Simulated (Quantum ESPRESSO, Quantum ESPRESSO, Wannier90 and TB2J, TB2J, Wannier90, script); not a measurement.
## MnO: a test of exchange couplings that could not be completed

Aim: exchange couplings of MnO from a Wannier model, and a test of them on the energies of other orders.

Program: Quantum ESPRESSO, Wannier90 and TB2J. Level of theory: PBE, plane waves, collinear spins. Results are calculated unless marked as measured.

This is a report of a sequence of runs, with most program output left out.

### 1. The structure

It takes space group Cm (No. 8, monoclinic). The conventional cell has a = 5.943 Å, b = 3.434 Å, c = 3.440 Å, α = 90.00°, β = 125.23°, γ = 90.00°. Nearest to Mn lie 4 O at 2.10 Å. Nearest to O lie 4 Mn at 2.10 Å. Farther neighbours and most contacts between anions are not listed.

The cell is taken from the Materials Project. The cell comes from a database of computed structures and need not be a phase that has been made.

### 2. Collinear state

Isotropic couplings come from the two spin channels of a collinear state, so this run has no spin–orbit coupling. It also sets the energy scale for the windows.

Starting order: parallel moments.

Contents of scf.in:

```
&control
  calculation = 'scf', prefix = 'w', outdir = './tmp', pseudo_dir = './pseudo'
/
&system
  ibrav = 0, nat = 2, ntyp = 2
  ecutwfc = 82
  occupations = 'smearing', smearing = 'gauss', degauss = 0.009996
  nbnd = 17
  nspin = 2
  starting_magnetization(1) = 0.450
/
&electrons
  conv_thr = 1e-09, mixing_beta = 0.7, mixing_mode = 'plain', electron_maxstep = 100
/
CELL_PARAMETERS angstrom
 2.97129352 -1.71698138 0.00000000
 2.97129352 1.71698138 0.00000000
 -1.98462875 0.00000000 2.81030925
ATOMIC_SPECIES
 Mn 1.0 Mn.upf
 O 1.0 O.upf
ATOMIC_POSITIONS crystal
 Mn 0.50019900 0.50019900 0.50066500
 O 0.74980250 0.74980250 0.24933600
K_POINTS automatic
 8 8 7 0 0 0
```

Command:

```console
OMP_NUM_THREADS=1 mpirun -n 4 pw.x -nk 4 -in scf.in > scf.out
```

Run time: 23 s. Hardware: 4 MPI ranks of Intel Xeon 6975P-C (Granite Rapids), shared host.

This step gave:

| Property | Result |
| --- | --- |
| Fermi energy | 9.341 eV |
| magnetization | 5 μB |
| absolute magnetization | 5 μB |

Spin moment in the sphere by atom:

```csv
atom,spin moment in the sphere (μB)
Mn1,4.04
O2,0.21
```

The run ends ferromagnetic, in the typed pattern.

### 3. Non-self-consistent run

This interface needs every point of a uniform mesh, without symmetry, and many empty states for the outer window.

Contents of nscf.in:

```
&control
  calculation = 'nscf', prefix = 'w', outdir = './tmp', pseudo_dir = './pseudo', verbosity = 'low'
/
&system
  ibrav = 0, nat = 2, ntyp = 2
  ecutwfc = 82
  occupations = 'smearing', smearing = 'gauss', degauss = 0.009996
  nbnd = 21
  nspin = 2
  starting_magnetization(1) = 0.450
  nosym = .true., noinv = .true.
/
&electrons
  conv_thr = 1e-09, mixing_beta = 0.7, mixing_mode = 'plain', electron_maxstep = 100, diago_full_acc = .true.
/
CELL_PARAMETERS angstrom
 2.97129352 -1.71698138 0.00000000
 2.97129352 1.71698138 0.00000000
 -1.98462875 0.00000000 2.81030925
ATOMIC_SPECIES
 Mn 1.0 Mn.upf
 O 1.0 O.upf
ATOMIC_POSITIONS crystal
 Mn 0.50019900 0.50019900 0.50066500
 O 0.74980250 0.74980250 0.24933600
K_POINTS crystal
125
 0.0000000000 0.0000000000 0.0000000000 0.00800000
 0.0000000000 0.0000000000 0.2000000000 0.00800000
 0.0000000000 0.0000000000 0.4000000000 0.00800000
 ... (the rest of the uniform mesh)
```

Command:

```console
OMP_NUM_THREADS=1 mpirun -n 4 pw.x -nk 4 -in nscf.in > nscf.out
```

Wall time 17 s (4 MPI ranks).

### 4. The interface to Wannier90, spin up

Overlaps and projections are written for Wannier90; the same call with spin_component = 'down' serves the other channel.

Contents of pw2wan.in:

```
&inputpp
  outdir = './tmp', prefix = 'w', seedname = 'w_up'
  write_mmn = .true., write_amn = .true., spin_component = 'up'
/
```

Command:

```console
OMP_NUM_THREADS=1 mpirun -n 4 pw2wannier90.x -in pw2wan.in > pw2wannier90_up.out
```

It took 6.3 s on 4 MPI ranks; 24 s of CPU time.

### 5. Wannier90, spin up

The subspace is chosen for smoothness across the zone with the frozen states kept; with no localisation steps the functions are the projections of the trial orbitals on that subspace.

Contents of w_up.win:

```
num_wann = 10
num_bands = 17
exclude_bands = 1-4
dis_win_max = 26.24
dis_froz_max = 12.34
dis_num_iter = 100
dis_conv_tol = 1e-7
dis_mix_ratio = 0.8
num_iter = 0
conv_tol = 1e-6
conv_window = 4
num_print_cycles = 50
guiding_centres = true
write_hr = true
write_xyz = true
begin projections
f=0.500199,0.500199,0.500665:s;d
f=0.749803,0.749803,0.249336:s;p
end projections
begin unit_cell_cart
ang
 2.97129352 -1.71698138 0.00000000
 2.97129352 1.71698138 0.00000000
 -1.98462875 0.00000000 2.81030925
end unit_cell_cart
begin atoms_frac
Mn 0.50019900 0.50019900 0.50066500
O 0.74980250 0.74980250 0.24933600
end atoms_frac
mp_grid = 5 5 5
begin kpoints
 0.0000000000 0.0000000000 0.0000000000
 0.0000000000 0.0000000000 0.2000000000
 0.0000000000 0.0000000000 0.4000000000
 ... (the rest of the uniform mesh)
end kpoints
```

Command:

```console
OMP_NUM_THREADS=1 mpirun -n 4 wannier90.x w_up > wannier90_up.out
```

Hardware: 4 MPI ranks.

Wannier90's subspace iteration was stopped at its cap, which is common practice; the check of the interpolation is the first test of the model.

This step gave:

| Quantity | Value |
| --- | --- |
| gauge-invariant spread | 7.434 Å² |
| diagonal spread | 1.173 Å² |
| off-diagonal spread | 2.310 Å² |
| total spread | 10.92 Å² |

Interpolated by postw90 (geninterp) along a path through the zone, the model misses the run's bands near the Fermi energy by 50 meV r.m.s. (257 meV at most).

### 6. Wannier90, spin down

w_dn.win is the same file as w_up.win; the overlaps are those of the other spin channel.

Command:

```console
OMP_NUM_THREADS=1 mpirun -n 4 wannier90.x w_dn > wannier90_dn.out
```

Wannier90's subspace iteration was stopped at its cap, which is common practice; the check of the interpolation is the first test of the model.

This step gave:

```yaml
gauge_invariant_spread: 7.333 Å²
diagonal_spread: 0.3911 Å²
off_diagonal_spread: 2.372 Å²
total_spread: 10.10 Å²
```

Interpolated by postw90 (geninterp) along a path through the zone, the model misses the run's bands near the Fermi energy by 60 meV r.m.s. (197 meV at most).

### 7. Couplings by TB2J

Command:

```console
OMP_NUM_THREADS=1 wann2J.py --posfile POSCAR --efermi 9.3409 --kmesh 9 9 9 --elements Mn --prefix_up w_up --prefix_down w_dn --emin -20.4 --nz 60 --rcut 8 --np 1 --output_path TB2J_results > tb2j.out
```

The first shells as TB2J gives them (meV; mean, least and largest), not tested:

```csv
pair,distance (Å),pairs,mean,least,largest
Mn-Mn,3.432,6,-24.1,-24.2,-24.1
Mn-Mn,3.438,6,-23.4,-23.5,-23.1
Mn-Mn,4.854,2,0.757,0.757,0.757
Mn-Mn,4.861,4,0.756,0.756,0.756
Mn-Mn,5.943,10,1.06,0.925,1.16
```

### 8. Order ferro +

Contents of order.in:

```
&control
  calculation = 'scf', prefix = 'w', outdir = './tmp', pseudo_dir = './pseudo'
/
&system
  ibrav = 0, nat = 2, ntyp = 2
  ecutwfc = 82
  occupations = 'smearing', smearing = 'gauss', degauss = 0.009996
  nspin = 2
  starting_magnetization(1) = 0.450
/
&electrons
  conv_thr = 1e-07, mixing_beta = 0.25, mixing_mode = 'local-TF', electron_maxstep = 100
/
CELL_PARAMETERS angstrom
 2.97129352 -1.71698138 0.00000000
 2.97129352 1.71698138 0.00000000
 -1.98462875 0.00000000 2.81030925
ATOMIC_SPECIES
 Mn 1.0 Mn.upf
 O 1.0 O.upf
ATOMIC_POSITIONS crystal
 Mn 0.50019900 0.50019900 0.50066500
 O 0.74980250 0.74980250 0.24933600
K_POINTS automatic
 11 11 11 0 0 0
```

Command:

```console
OMP_NUM_THREADS=1 mpirun -n 4 pw.x -nk 4 -in order.in > order.out
```

It took 55 s on 4 MPI ranks; 3.7 min of CPU time.

The run ends ferromagnetic, with a largest moment of 4.04 μB and 0.000 eV an atom from the first run.

### 9. Order antiferro q=(0,1/2,1/2) +−

Contents of order.in:

```
&control
  calculation = 'scf', prefix = 'w', outdir = './tmp', pseudo_dir = './pseudo'
/
&system
  ibrav = 0, nat = 4, ntyp = 3
  ecutwfc = 82
  occupations = 'smearing', smearing = 'gauss', degauss = 0.009996
  nspin = 2
  starting_magnetization(1) = 0.450
  starting_magnetization(2) = -0.450
/
&electrons
  conv_thr = 1e-07, mixing_beta = 0.25, mixing_mode = 'local-TF', electron_maxstep = 100
/
CELL_PARAMETERS angstrom
 2.97129352 -1.71698138 0.00000000
 5.94258703 3.43396276 0.00000000
 0.98666476 1.71698138 2.81030925
ATOMIC_SPECIES
 Mn1 1.0 Mn.upf
 Mn2 1.0 Mn.upf
 O 1.0 O.upf
ATOMIC_POSITIONS crystal
 Mn1 0.50019900 0.99976700 0.50066500
 Mn2 0.50019900 0.49976700 0.50066500
 O 0.74980250 0.25023325 0.24933600
 O 0.74980250 0.75023325 0.24933600
K_POINTS automatic
 11 6 11 0 0 0
```

Run time: 4.6 min. Hardware: 4 MPI ranks; 18 min of CPU time.

The run ends antiferromagnetic, with a largest moment of 3.90 μB and -0.134 eV an atom from the first run.

### 10. Order antiferro q=(0,1/2,0) +−

This run holds the same structure in another cell (α 60.1 → 120.0°, β 90.1 → 120.0°).

Edit order.in of step 9 so:

```diff
@@ -17,3 +17,3 @@
  5.94258703 3.43396276 0.00000000
- 0.98666476 1.71698138 2.81030925
+ -1.98462875 0.00000000 2.81030925
 ATOMIC_SPECIES
@@ -23,6 +23,6 @@
 ATOMIC_POSITIONS crystal
- Mn1 0.50019900 0.99976700 0.50066500
- Mn2 0.50019900 0.49976700 0.50066500
- O 0.74980250 0.25023325 0.24933600
- O 0.74980250 0.75023325 0.24933600
+ Mn1 0.50019900 0.25009950 0.50066500
+ Mn2 0.50019900 0.75009950 0.50066500
+ O 0.74980250 0.37490125 0.24933600
+ O 0.74980250 0.87490125 0.24933600
 K_POINTS automatic
```

Wall time 4.2 min (4 MPI ranks).

The run ends antiferromagnetic, with a largest moment of 3.93 μB and -0.104 eV an atom from the first run.

### 11. Results

* test of the couplings: not completed

**Reading.** The Wannier model misses the run's bands near the Fermi energy by more than the limits of 50 meV r.m.s. or 400 meV, so its couplings aren't tested.

[Logs and program files are shortened in this print: banners, set-up blocks, solver, clock and traceback lines can be left out without a mark of their own.]

[Logs are printed without paths, hosts, clocks, repeated set-up lines and the standing remarks that a program may print on its own settings, such as how far it seeks lower states.]

[Hosts, paths, dates, database ids (printed as entryN), source tags and the programs' standing remarks are cut or masked in the printed files.]

[Where a cell is said to come from a database of computed structures, the database is the Materials Project.]

[Lattice constants of own cells that a recipe calls measured were typed without a cited source.]

[This study's Quantum ESPRESSO runs used version 7.5.]
